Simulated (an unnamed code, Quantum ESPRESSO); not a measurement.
**Be2C (Fm-3m): modes at Γ and the response to a field**

Aim: the zone-centre modes of Be2C (Fm-3m).

Main program and level: Quantum ESPRESSO 7.5; DFT PBE, scalar-relativistic, plane waves, PseudoDojo norm-conserving pseudopotentials.

The database entry behind the starting cell differs from later determinations by our own check (0.1 to 0.3 % short, probably kX units), so it need not match the best structure at ambient conditions.

**1. Starting point**

Symmetry: Fm-3m, No. 225, cubic system. Conventional cell: a = 4.330 Å, b = 4.330 Å, c = 4.330 Å, α = 90.00°, β = 90.00°, γ = 90.00°. Be has 4 C at 1.87 Å nearest. C has 8 Be at 1.87 Å nearest. Farther neighbours are not listed.

As a file:

```
CELL_PARAMETERS angstrom
-2.16500 0.00000 2.16500
0.00000 2.16500 2.16500
-2.16500 2.16500 0.00000
ATOMIC_POSITIONS crystal
Be 0.75000 0.75000 0.75000
Be 0.25000 0.25000 0.25000
C 0.00000 0.00000 0.00000
```

**2. A first look**

A cheap run with smearing and empty bands tells whether the crystal has a gap, which decides between fixed occupations and smearing later on.

probe.in reads:

```
&CONTROL
  calculation = 'scf'
  prefix      = 'x'
  outdir      = './tmp'
  pseudo_dir  = './pseudo'
  tprnfor     = .true.
  tstress     = .true.
  verbosity   = 'high'
/
&SYSTEM
  ibrav       = 2
  celldm(1)   = 8.18251412
  nat         = 3
  ntyp        = 2
  ecutwfc     = 76.0
  occupations = 'smearing'
  smearing    = 'gaussian'
  degauss     = 0.01
/
&ELECTRONS
  conv_thr         = 1.0d-07
  mixing_beta      = 0.7
  electron_maxstep = 100
/
ATOMIC_SPECIES
 Be      9.0122  Be.upf
 C      12.0110  C.upf
ATOMIC_POSITIONS crystal
 Be     0.750000000   0.750000000   0.750000000
 Be     0.250000000   0.250000000   0.250000000
 C      0.000000000   0.000000000   0.000000000
K_POINTS automatic
 8 8 8 0 0 0
```

On the command line:

```sh
$ OMP_NUM_THREADS=1 mpirun -n 4 pw.x -nk 4 -in probe.in > probe.out
```

The program printed:

```text
[banners, grids, parts of the stress and lines that vanish by symmetry left out]
Program PWSCF v.7.5
     bravais-lattice index     =            2
     lattice parameter (alat)  =       8.1825  a.u.
[...]
kinetic-energy cutoff     =      76.0000  Ry
     charge density cutoff     =     304.0000  Ry
     scf convergence threshold =      1.0E-07
[...]
Exchange-correlation= PBE
                           (   1   4   3   4   0   0   0)
[...]
48 Sym. Ops., with inversion, found
[...]
(     0          1          0      )
                  (     0          0          1      )
[...]
(  0.0000000  1.0000000  0.0000000 )
                  (  0.0000000  0.0000000  1.0000000 )
[...]
(     1          0         -1      )
                  (     0          0         -1      )
[...]
(     0          1         -1      )
                  (     0          1          0      )
[...]
( -1.0000000  0.0000000  0.0000000 )
                  (  0.0000000  1.0000000  0.0000000 )
[...]
number of k points=    29  Gaussian smearing, width (Ry)=  0.0100
[...]
End of self-consistent calculation
[...]
the Fermi energy is    10.7263 ev
!    total energy              =     -67.91798446 Ry
[...]
convergence has been achieved in   8 iterations
[...]
atom    1 type  1   force =     0.00000000    0.00000000   -0.00000000
     atom    2 type  1   force =     0.00000000    0.00000000    0.00000000
     atom    3 type  2   force =     0.00000000    0.00000000    0.00000000
[...]
Total force =     0.000000     Total SCF correction =     0.000000
[...]
total   stress  (Ry/bohr**3)                   (kbar)     P=       -8.31
[...]
XML data file, charge density, pseudopotentials, collected wavefunctions

   JOB DONE.
```

Elapsed: 2.5 s, on 4 MPI ranks of Arm Neoverse V2, shared host.

Read from the output:

```
volume per atom   : 6.765 Å³
pressure          : -0.8310 GPa
gap on the k-mesh : 1.175 eV
```

A gap of 1.2 eV opens on this mesh, so the crystal is taken as an insulator; the start stands at -0.83 GPa.

**3. Relaxation**

The harmonic expansion starts where the forces on the atoms vanish, and stress shifts the frequencies, so cell and atoms are relaxed with tight thresholds.

relax.in reads:

```
&CONTROL
  calculation   = 'vc-relax'
  prefix        = 'x'
  outdir        = './tmp'
  pseudo_dir    = './pseudo'
  tprnfor       = .true.
  tstress       = .true.
  forc_conv_thr = 2.0d-05
  etot_conv_thr = 1.0d-07
  nstep         = 40
/
&SYSTEM
  ibrav       = 2
  celldm(1)   = 8.18251412
  nat         = 3
  ntyp        = 2
  ecutwfc     = 76.0
  occupations = 'fixed'
  nbnd        = 8
/
&ELECTRONS
  conv_thr         = 1.0d-11
  mixing_beta      = 0.7
  electron_maxstep = 100
/
&IONS
/
&CELL
  press_conv_thr = 0.1
/
ATOMIC_SPECIES
 Be      9.0122  Be.upf
 C      12.0110  C.upf
ATOMIC_POSITIONS crystal
 Be     0.750000000   0.750000000   0.750000000
 Be     0.250000000   0.250000000   0.250000000
 C      0.000000000   0.000000000   0.000000000
K_POINTS automatic
 10 10 10 0 0 0
```

On the command line:

```sh
$ OMP_NUM_THREADS=1 mpirun -n 4 pw.x -nk 4 -in relax.in > relax.out
```

The program printed:

```text
[banners, grids, parts of the stress and lines that vanish by symmetry left out]
[banner, memory and clock lines left out]
Program PWSCF v.7.5

[...]
kinetic-energy cutoff     =      76.0000  Ry
     charge density cutoff     =     304.0000  Ry
     scf convergence threshold =      1.0E-11
[...]
energy convergence thresh.=      1.0E-07
     force convergence thresh. =      2.0E-05
     press convergence thresh. =      1.0E-01
     Exchange-correlation= PBE
                           (   1   4   3   4   0   0   0)
[...]
48 Sym. Ops., with inversion, found
[...]
number of k points=    47
[...]
End of self-consistent calculation
[...]
highest occupied, lowest unoccupied level (ev):    10.1022   11.2769
!    total energy              =     -67.91801878 Ry
[...]
convergence has been achieved in  14 iterations
[...]
atom    1 type  1   force =     0.00000000    0.00000000    0.00000000
     atom    2 type  1   force =     0.00000000    0.00000000    0.00000000
     atom    3 type  2   force =     0.00000000   -0.00000000    0.00000000
     Total force =     0.000000     Total SCF correction =     0.000000
[...]
total   stress  (Ry/bohr**3)                   (kbar)     P=       -8.37
[...]
number of bfgs steps    =   0
[...]
CELL_PARAMETERS (alat=  8.18251412)
[...]
ATOMIC_POSITIONS (crystal)
Be               0.7500000000        0.7500000000        0.7500000000
Be               0.2500000000        0.2500000000        0.2500000000
C                0.0000000000       -0.0000000000       -0.0000000000
[...]
New effective cutoffs (rho, wfc):  304.53   76.21
[...]
End of self-consistent calculation
[...]
highest occupied, lowest unoccupied level (ev):    10.1538   11.3304
!    total energy              =     -67.91803332 Ry
[...]
convergence has been achieved in   7 iterations
[...]
atom    1 type  1   force =    -0.00000000   -0.00000000    0.00000000
     atom    2 type  1   force =    -0.00000000    0.00000000   -0.00000000
     atom    3 type  2   force =    -0.00000000   -0.00000000    0.00000000
     Total force =     0.000000     Total SCF correction =     0.000000
[...]
total   stress  (Ry/bohr**3)                   (kbar)     P=        1.06
[...]
number of bfgs steps    =   1
[...]
CELL_PARAMETERS (alat=  8.18251412)
[...]
ATOMIC_POSITIONS (crystal)
Be               0.7500000000        0.7500000000        0.7500000000
[...]
New effective cutoffs (rho, wfc):  304.43   76.18
[...]
End of self-consistent calculation
[...]
highest occupied, lowest unoccupied level (ev):    10.1480   11.3244
!    total energy              =     -67.91803355 Ry
[...]
convergence has been achieved in   8 iterations
[...]
atom    1 type  1   force =    -0.00000000   -0.00000000   -0.00000000
     atom    2 type  1   force =    -0.00000000   -0.00000000    0.00000000
     atom    3 type  2   force =     0.00000000    0.00000000    0.00000000
     Total force =     0.000000     Total SCF correction =     0.000000
[...]
total   stress  (Ry/bohr**3)                   (kbar)     P=       -0.00
[...]
number of bfgs steps    =   2
[...]
small trust_radius: resetting bfgs history
[...]
CELL_PARAMETERS (alat=  8.18251412)
[...]
ATOMIC_POSITIONS (crystal)
[...]
New effective cutoffs (rho, wfc):  304.43   76.18
[...]
End of self-consistent calculation
[...]
highest occupied, lowest unoccupied level (ev):    10.1480   11.3244
!    total energy              =     -67.91803355 Ry
[...]
convergence has been achieved in   1 iterations
[...]
atom    1 type  1   force =     0.00000000    0.00000000    0.00000000
     atom    2 type  1   force =     0.00000000    0.00000000   -0.00000000
     atom    3 type  2   force =     0.00000000    0.00000000    0.00000000
     Total force =     0.000000     Total SCF correction =     0.000000
[...]
total   stress  (Ry/bohr**3)                   (kbar)     P=        0.00
[...]
bfgs converged in   4 scf cycles and   3 bfgs steps
[...]
End of BFGS Geometry Optimization
     Final enthalpy           =     -67.9180335533 Ry
     File ./tmp/x.bfgs deleted, as requested
[...]
CELL_PARAMETERS (alat=  8.18251412)
[...]
ATOMIC_POSITIONS (crystal)
[...]
Be               0.2500000000        0.2500000000        0.2500000000
C                0.0000000000       -0.0000000000       -0.0000000000
[...]
Final scf calculation at the relaxed structure.
[...]
kinetic-energy cutoff     =      76.0000  Ry
     charge density cutoff     =     304.0000  Ry
     scf convergence threshold =      1.0E-13
[...]
press convergence thresh. =      1.0E-01
     Exchange-correlation= PBE
                           (   1   4   3   4   0   0   0)
[...]
48 Sym. Ops., with inversion, found
[...]
number of k points=    47
[...]
c_bands:  1 eigenvalues not converged
     c_bands:  2 eigenvalues not converged
     c_bands:  1 eigenvalues not converged
     c_bands:  1 eigenvalues not converged
[...]
End of self-consistent calculation
[...]
highest occupied, lowest unoccupied level (ev):    10.1480   11.3244
!    total energy              =     -67.91798971 Ry
[...]
convergence has been achieved in  20 iterations
[...]
atom    1 type  1   force =     0.00000000    0.00000000   -0.00000000
     atom    2 type  1   force =     0.00000000    0.00000000    0.00000000
     atom    3 type  2   force =    -0.00000000   -0.00000000   -0.00000000
     Total force =     0.000000     Total SCF correction =     0.000000
[...]
total   stress  (Ry/bohr**3)                   (kbar)     P=       -0.53
[...]
XML data file, charge density, pseudopotentials, collected wavefunctions
```

Run time: 14 s. Hardware: 4 MPI ranks; 54 s of CPU time.

The steps of the relaxation:

| step | energy less that of the first step (eV) | largest force (eV/Å) | pressure (GPa) | volume (Å³) |
| --- | --- | --- | --- | --- |
| 1 | 0.0000 | 0.0000 | -0.84 | 20.30 |
| 2 | -0.0002 | 0.0000 | 0.11 | 20.21 |
| 3 | -0.0002 | 0.0000 | 0.00 | 20.22 |
| 4 | -0.0002 | 0.0000 | 0.00 | 20.22 |
| 5 | 0.0004 | 0.0000 | -0.05 | 20.22 |

| conventional cell, symmetrised | before | after | change |
| --- | --- | --- | --- |
| a (Å) | 4.330 | 4.325 | -0.1 % |
| b (Å) | 4.330 | 4.325 | -0.1 % |
| c (Å) | 4.330 | 4.325 | -0.1 % |
| volume (Å³/atom) | 6.77 | 6.74 | -0.4 % |

The relaxed structure:

```cif
data_structure
_symmetry_space_group_name_H-M 'P 1'
_symmetry_Int_Tables_number 1
_cell_length_a 3.0579
_cell_length_b 3.0579
_cell_length_c 3.0579
_cell_angle_alpha 60.000
_cell_angle_beta 60.000
_cell_angle_gamma 60.000
_cell_volume 20.22
loop_
_atom_site_label
_atom_site_type_symbol
_atom_site_fract_x
_atom_site_fract_y
_atom_site_fract_z
_atom_site_occupancy
Be1 Be 0.75000 0.75000 0.75000 1
Be2 Be 0.25000 0.25000 0.25000 1
C3 C 0.00000 0.00000 0.00000 1
```

The last row of the table of steps is pw.x's closing run on a basis chosen anew for the final cell, so its energy can jump.

Read from the output:

```yaml
volume_per_atom: 6.740 Å³
pressure: -0.05300 GPa
gap_on_the_k_mesh: 1.176 eV
```

The volume changes by -0.4 % from the cell with which this run began.

**4. Self-consistent run for the response**

Perturbation theory inherits every error of the wavefunctions, so the threshold is set near the limit of the arithmetic. With a gap, occupations are fixed, which also allows the response to an electric field.

scf.in reads:

```
&CONTROL
  calculation = 'scf'
  prefix      = 'x'
  outdir      = './tmp'
  pseudo_dir  = './pseudo'
  tprnfor     = .true.
  tstress     = .true.
/
&SYSTEM
  ibrav       = 2
  celldm(1)   = 8.17218216
  nat         = 3
  ntyp        = 2
  ecutwfc     = 76.0
  occupations = 'fixed'
  nbnd        = 8
/
&ELECTRONS
  conv_thr         = 1.0d-12
  mixing_beta      = 0.7
  electron_maxstep = 100
/
ATOMIC_SPECIES
 Be      9.0122  Be.upf
 C      12.0110  C.upf
ATOMIC_POSITIONS crystal
 Be     0.750000000   0.750000000   0.750000000
 Be     0.250000000   0.250000000   0.250000000
 C      0.000000000   0.000000000   0.000000000
K_POINTS automatic
 12 12 12 0 0 0
```

On the command line:

```sh
$ OMP_NUM_THREADS=1 mpirun -n 4 pw.x -nk 4 -in scf.in > scf.out
```

The program printed:

```text
[banners, grids, parts of the stress and lines that vanish by symmetry left out]
[banner, memory and clock lines left out]
Program PWSCF v.7.5

[...]
kinetic-energy cutoff     =      76.0000  Ry
     charge density cutoff     =     304.0000  Ry
     scf convergence threshold =      1.0E-12
[...]
Exchange-correlation= PBE
                           (   1   4   3   4   0   0   0)
[...]
48 Sym. Ops., with inversion, found
[...]
number of k points=    72
[...]
End of self-consistent calculation
[...]
highest occupied, lowest unoccupied level (ev):    10.1479   11.3244
!    total energy              =     -67.91798444 Ry
[...]
convergence has been achieved in  13 iterations
[...]
atom    1 type  1   force =     0.00000000    0.00000000    0.00000000
     atom    2 type  1   force =     0.00000000    0.00000000    0.00000000
     atom    3 type  2   force =     0.00000000    0.00000000    0.00000000
     Total force =     0.000000     Total SCF correction =     0.000000
[...]
total   stress  (Ry/bohr**3)                   (kbar)     P=       -0.62
[...]
XML data file, charge density, pseudopotentials, collected wavefunctions
```

Wall time 5.6 s (4 MPI ranks); 22 s of CPU time.

Numbers from this step:

```
pressure          : -0.062 GPa
gap on the k-mesh : 1.177 eV
```

The cell stands at -0.062 GPa, close enough for phonons.

(Part 1 of 3 ends here.)

[Host names and launcher messages were left out of these logs when they were recorded.]

[Logs are printed without paths, hosts, clocks, repeated set-up lines and the standing remarks that a program may print on its own settings, such as how far it seeks lower states.]

[Hosts, paths, dates, database ids (printed as entryN), source tags and the programs' standing remarks are cut or masked in the printed files.]
